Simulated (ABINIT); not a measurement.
**SnS2 (P6_3mc): G0W0 on several meshes in ABINIT**

Wanted: mesh dependence and cost of G0W0 for SnS2 (P6_3mc).

Method: PBEsol and many-body steps on it, plane waves, in ABINIT 10.8.3.

Most raw output is cut from this account.

### Step 1. The structure

It takes space group P6_3mc (No. 186, hexagonal). Conventional cell: a = 3.676 Å, b = 3.676 Å, c = 12.339 Å, α = 90.00°, β = 90.00°, γ = 120.00°. Nearest to Sn lie 6 S at 2.58 Å. S has 3 Sn at 2.58 Å nearest. S has 3 Sn at 2.58 Å nearest. Farther neighbours and most contacts between anions are not listed.

The cell and positions are those that the Materials Project relaxed with its own functionals (PBE, PBE+U or r2SCAN), kept fixed. This is not the form that SnS2 usually takes at ambient conditions.

### Step 2. Empty states on the mesh, 3×3×1 mesh, 679 bands

This step: ABINIT 10.8.3; DFT, PBEsol, plane waves, norm-conserving pseudopotentials.

The sums over transitions need many empty states on a uniform mesh; this step solves for them.

run.abi reads:

```
acell 3*1.0 Angstrom
rprim 
  3.675846880480 -0.000000000020 0.000000000000
  -1.837923440222 3.183376778928 0.000000000000
  0.000000000000 0.000000000000 12.338948620000
ntypat 2
znucl 50 16
natom 6
typat 1 1 2 2 2 2
xred 
  0.333333333333 0.666666666667 0.625000000000
  0.666666666667 0.333333333333 0.125000000000
  0.666666666667 0.333333333333 0.743404120000
  0.333333333333 0.666666666667 0.243404120000
  0.000000000000 0.000000000000 0.006587810000
  0.000000000000 0.000000000000 0.506587810000
pp_dirpath "pseudos"
pseudos "Sn.upf, S.upf"
ecut 38
ngkpt 3 3 1
nshiftk 1
shiftk 0 0 0
kptopt 1
chksymbreak 0
iscf -2
irdden 1
istwfk *1
nband 679
nbdbuf 60
tolwfr 1e-09
nstep 60
prtvol 0
indata_prefix "in"
outdata_prefix "out"
tmpdata_prefix "tmp"
```

On the command line:

```bash
> OMP_NUM_THREADS=1 mpirun -n 3 abinit run.abi > log
```

Wall time 14 min (3 MPI ranks of Arm Neoverse V1, shared host); peak memory 0.84 GiB.

This step gave:

```
gap                                                           : 1.901 eV
k of the valence top                                          : 0, 0, 0
k of the conduction bottom                                    : 0.3333, 0, 0
least direct gap                                              : 1.958 eV
k points computed                                             : 3
lowest point of the top converged band, above the valence top : 136.6012 eV
```

On this mesh the gap is 1.901 eV.

The density comes from a self-consistent run that is not shown.

### Step 3. Screening, 3×3×1 mesh, 150 bands, screening to 68.6 eV

The RPA dielectric matrix is built and inverted for each q.

This step: RPA screening on PBEsol, plane waves, norm-conserving pseudopotentials.

run.abi: that of step 2 with these lines changed.

```diff
@@ -24,10 +24,11 @@
 chksymbreak 0
-iscf -2
-irdden 1
 istwfk *1
-nband 679
-nbdbuf 60
-tolwfr 1e-09
-nstep 60
-prtvol 0
+occopt 1
+irdwfk 1
+optdriver 3
+nband 150
+ecuteps 2.52
+inclvkb 2
+awtr 1
+symchi 1
 indata_prefix "in"
```

On the command line:

```bash
> OMP_NUM_THREADS=1 mpirun -n 4 abinit run.abi > log
```

Run time: 48 s. Hardware: 4 MPI ranks; peak memory 1.3 GiB.

Numbers from this step:

| Property | Result |
| --- | --- |
| ε∞ with local fields, on this mesh, along the program's q direction | 12.42 |
| the same without local fields | 13.92 |
| plasma frequency | 25.48 eV |
| plane waves in the screening matrix | 203 |

Local fields lower ε∞ by 11 %. On a Γ-centred mesh this coarse the value itself is usually too large, while a short band sum pulls it down.

### Step 4. 3×3×1

The self-energy is evaluated for the states that the input lists, and the levels follow from it, in one-shot runs by the linearised quasiparticle equation.

This step: G0W0 on PBEsol, plane waves, norm-conserving pseudopotentials.

run.abi: that of step 3 with these lines changed.

```diff
@@ -27,8 +27,17 @@
 irdwfk 1
-optdriver 3
+optdriver 4
 nband 150
+gwcalctyp 0
+ecutsigx 38
+symsigma 1
+nkptgw 2
+kptgw 
+  0.0000000000 0.0000000000 0.0000000000
+  0.3333333333 0.0000000000 0.0000000000
+bdgw 
+  32 36
+  33 36
 ecuteps 2.52
-inclvkb 2
-awtr 1
-symchi 1
+irdscr 1
+ppmodel 1
 indata_prefix "in"
```

The job ended after 11 s (4 MPI ranks; peak memory 1.3 GiB).

Numbers from this step:

| Property | Result |
| --- | --- |
| G0W0 gap on the points computed | 2.977 eV |
| starting gap on the mesh | 1.901 eV |
| k of the valence top | 0, 0, 0 |
| k of the conduction bottom | 0.3333, 0, 0 |
| Z at the valence top | 0.769 |
| Z at the conduction bottom | 0.794 |
| least direct G0W0 gap on the computed points | 3.008 eV |

The gap on the mesh goes from 1.90 eV to 2.98 eV, a correction of +1.08 eV.

### Step 5. Empty states on the mesh, 6×6×2 mesh, 164 bands

This step: DFT, PBEsol, plane waves, norm-conserving pseudopotentials.

run.abi: that of step 4 with these lines changed.

```diff
@@ -19,3 +19,3 @@
 ecut 38
-ngkpt 3 3 1
+ngkpt 6 6 2
 nshiftk 1
@@ -24,20 +24,10 @@
 chksymbreak 0
+iscf -2
+irdden 1
 istwfk *1
-occopt 1
-irdwfk 1
-optdriver 4
-nband 150
-gwcalctyp 0
-ecutsigx 38
-symsigma 1
-nkptgw 2
-kptgw 
-  0.0000000000 0.0000000000 0.0000000000
-  0.3333333333 0.0000000000 0.0000000000
-bdgw 
-  32 36
-  33 36
-ecuteps 2.52
-irdscr 1
-ppmodel 1
+nband 164
+nbdbuf 14
+tolwfr 1e-09
+nstep 60
+prtvol 0
 indata_prefix "in"
```

Run time: 4.7 min. Hardware: 4 MPI ranks; peak memory 0.79 GiB; 19 min of CPU time.

Numbers from this step:

```yaml
gap: 1.332 eV
k_of_the_valence_top: 0.1667, 0.1667, 0
k_of_the_conduction_bottom: 0.5, 0, 0
least_direct_gap: 1.545 eV
k_points_computed: 14
lowest_point_of_the_top_converged_band_above_the_valence_top: 42.76 eV
```

On this mesh the gap is 1.332 eV.

### Step 6. Screening, 6×6×2 mesh, 150 bands, screening to 68.6 eV

This step: RPA screening on PBEsol, plane waves, norm-conserving pseudopotentials.

run.abi: that of step 5 with these lines changed.

```diff
@@ -24,10 +24,11 @@
 chksymbreak 0
-iscf -2
-irdden 1
 istwfk *1
-nband 164
-nbdbuf 14
-tolwfr 1e-09
-nstep 60
-prtvol 0
+occopt 1
+irdwfk 1
+optdriver 3
+nband 150
+ecuteps 2.52
+inclvkb 2
+awtr 1
+symchi 1
 indata_prefix "in"
```

It took 12 min on 4 MPI ranks; peak memory 4 GiB; 46 min of CPU time.

Numbers from this step:

```
ε∞ with local fields, on this mesh, along the program's q direction : 7.955
the same without local fields                                       : 9.116
plasma frequency                                                    : 25.48 eV
plane waves in the screening matrix                                 : 203
```

### Step 7. 6×6×2

This step: G0W0 on PBEsol, plane waves, norm-conserving pseudopotentials.

run.abi: that of step 6 with these lines changed.

```diff
@@ -27,8 +27,23 @@
 irdwfk 1
-optdriver 3
+optdriver 4
 nband 150
+gwcalctyp 0
+ecutsigx 38
+symsigma 1
+nkptgw 5
+kptgw 
+  0.1666666667 0.1666666667 0.0000000000
+  0.5000000000 0.0000000000 0.0000000000
+  0.0000000000 0.0000000000 0.0000000000
+  0.0000000000 0.0000000000 0.5000000000
+  0.5000000000 0.0000000000 0.5000000000
+bdgw 
+  33 36
+  33 36
+  32 36
+  31 36
+  33 36
 ecuteps 2.52
-inclvkb 2
-awtr 1
-symchi 1
+irdscr 1
+ppmodel 1
 indata_prefix "in"
```

Elapsed: 82 s, on 4 MPI ranks; peak memory 4 GiB.

This step gave:

* G0W0 gap on the mesh: 2.434 eV
* starting gap on the mesh: 1.332 eV
* k of the valence top: 0.1667, 0.1667, 0
* k of the conduction bottom: 0.5, 0, 0
* Z at the valence top: 0.771
* Z at the conduction bottom: 0.801
* least direct G0W0 gap on the computed points: 2.577 eV

Against G0W0 in ABINIT (3×3×1 mesh, 150 bands, screening to 68.6 eV, Godby-Needs plasmon pole), the gap moves by −0.543 eV.

### Step 8. Side by side

Times are wall times on 4 MPI ranks of Arm Neoverse V1, shared host, good to a factor of about two. A run's time includes the screening step that it read.

```tsv
run	mesh	bands	screening cutoff (eV)	DFT gap (eV)	gap on the mesh (eV)	direct (eV)	ε∞ used	time
3×3×1	3×3×1	150	68.6	1.901	2.977	3.008	12.42	59 s
6×6×2	6×6×2	150	68.6	1.332	2.434	2.577	7.96	13 min
```

### Step 9. Summary of results

| Property | Result |
| --- | --- |
| 3×3×1 | 2.977 eV |
| 6×6×2 | 2.434 eV |
| known limits | not at the basis limit; no spin-orbit coupling; coarse k mesh |

**Reading.** 6×6×2: −0.543 eV against 3×3×1, −0.569 eV of it in the start. Bands and cutoff are finite, so the gap is not at the basis limit. The miss can reach some tenths of an eV and take either sign; the mesh is an error of its own. A denser mesh or path gives a starting gap of 1.33 eV: the GW mesh misses a band edge, so its gaps are not the fundamental one. The 3×3×1 mesh is coarse for this cell, which bears on the long-range parts of exchange and screening. The many-body steps are scalar-relativistic: spin-orbit coupling is not in them.

[Paths, hosts, dates, memory and timing lines, banners, echoed tables and standing remarks are left out of the program output.]

[Logs are printed without paths, hosts, clocks, repeated set-up lines and the standing remarks that a program may print on its own settings, such as how far it seeks lower states.]

[Runs of the session that timed out or met a known fault of the program may be left out.]

[Hosts, paths, dates, database ids (printed as entryN), source tags and the programs' standing remarks are cut or masked in the printed files.]

[G0W0 gaps are taken among the corrected bands and points alone; a level outside them can change the order at an edge.]

[Where the unnamed code stands beside ABINIT at settings called matched, ABINIT's density can come from a denser mesh and the files from another edition; pairs whose starting gaps differed by over 0.03 eV were left out, so agreement reads better than it is.]
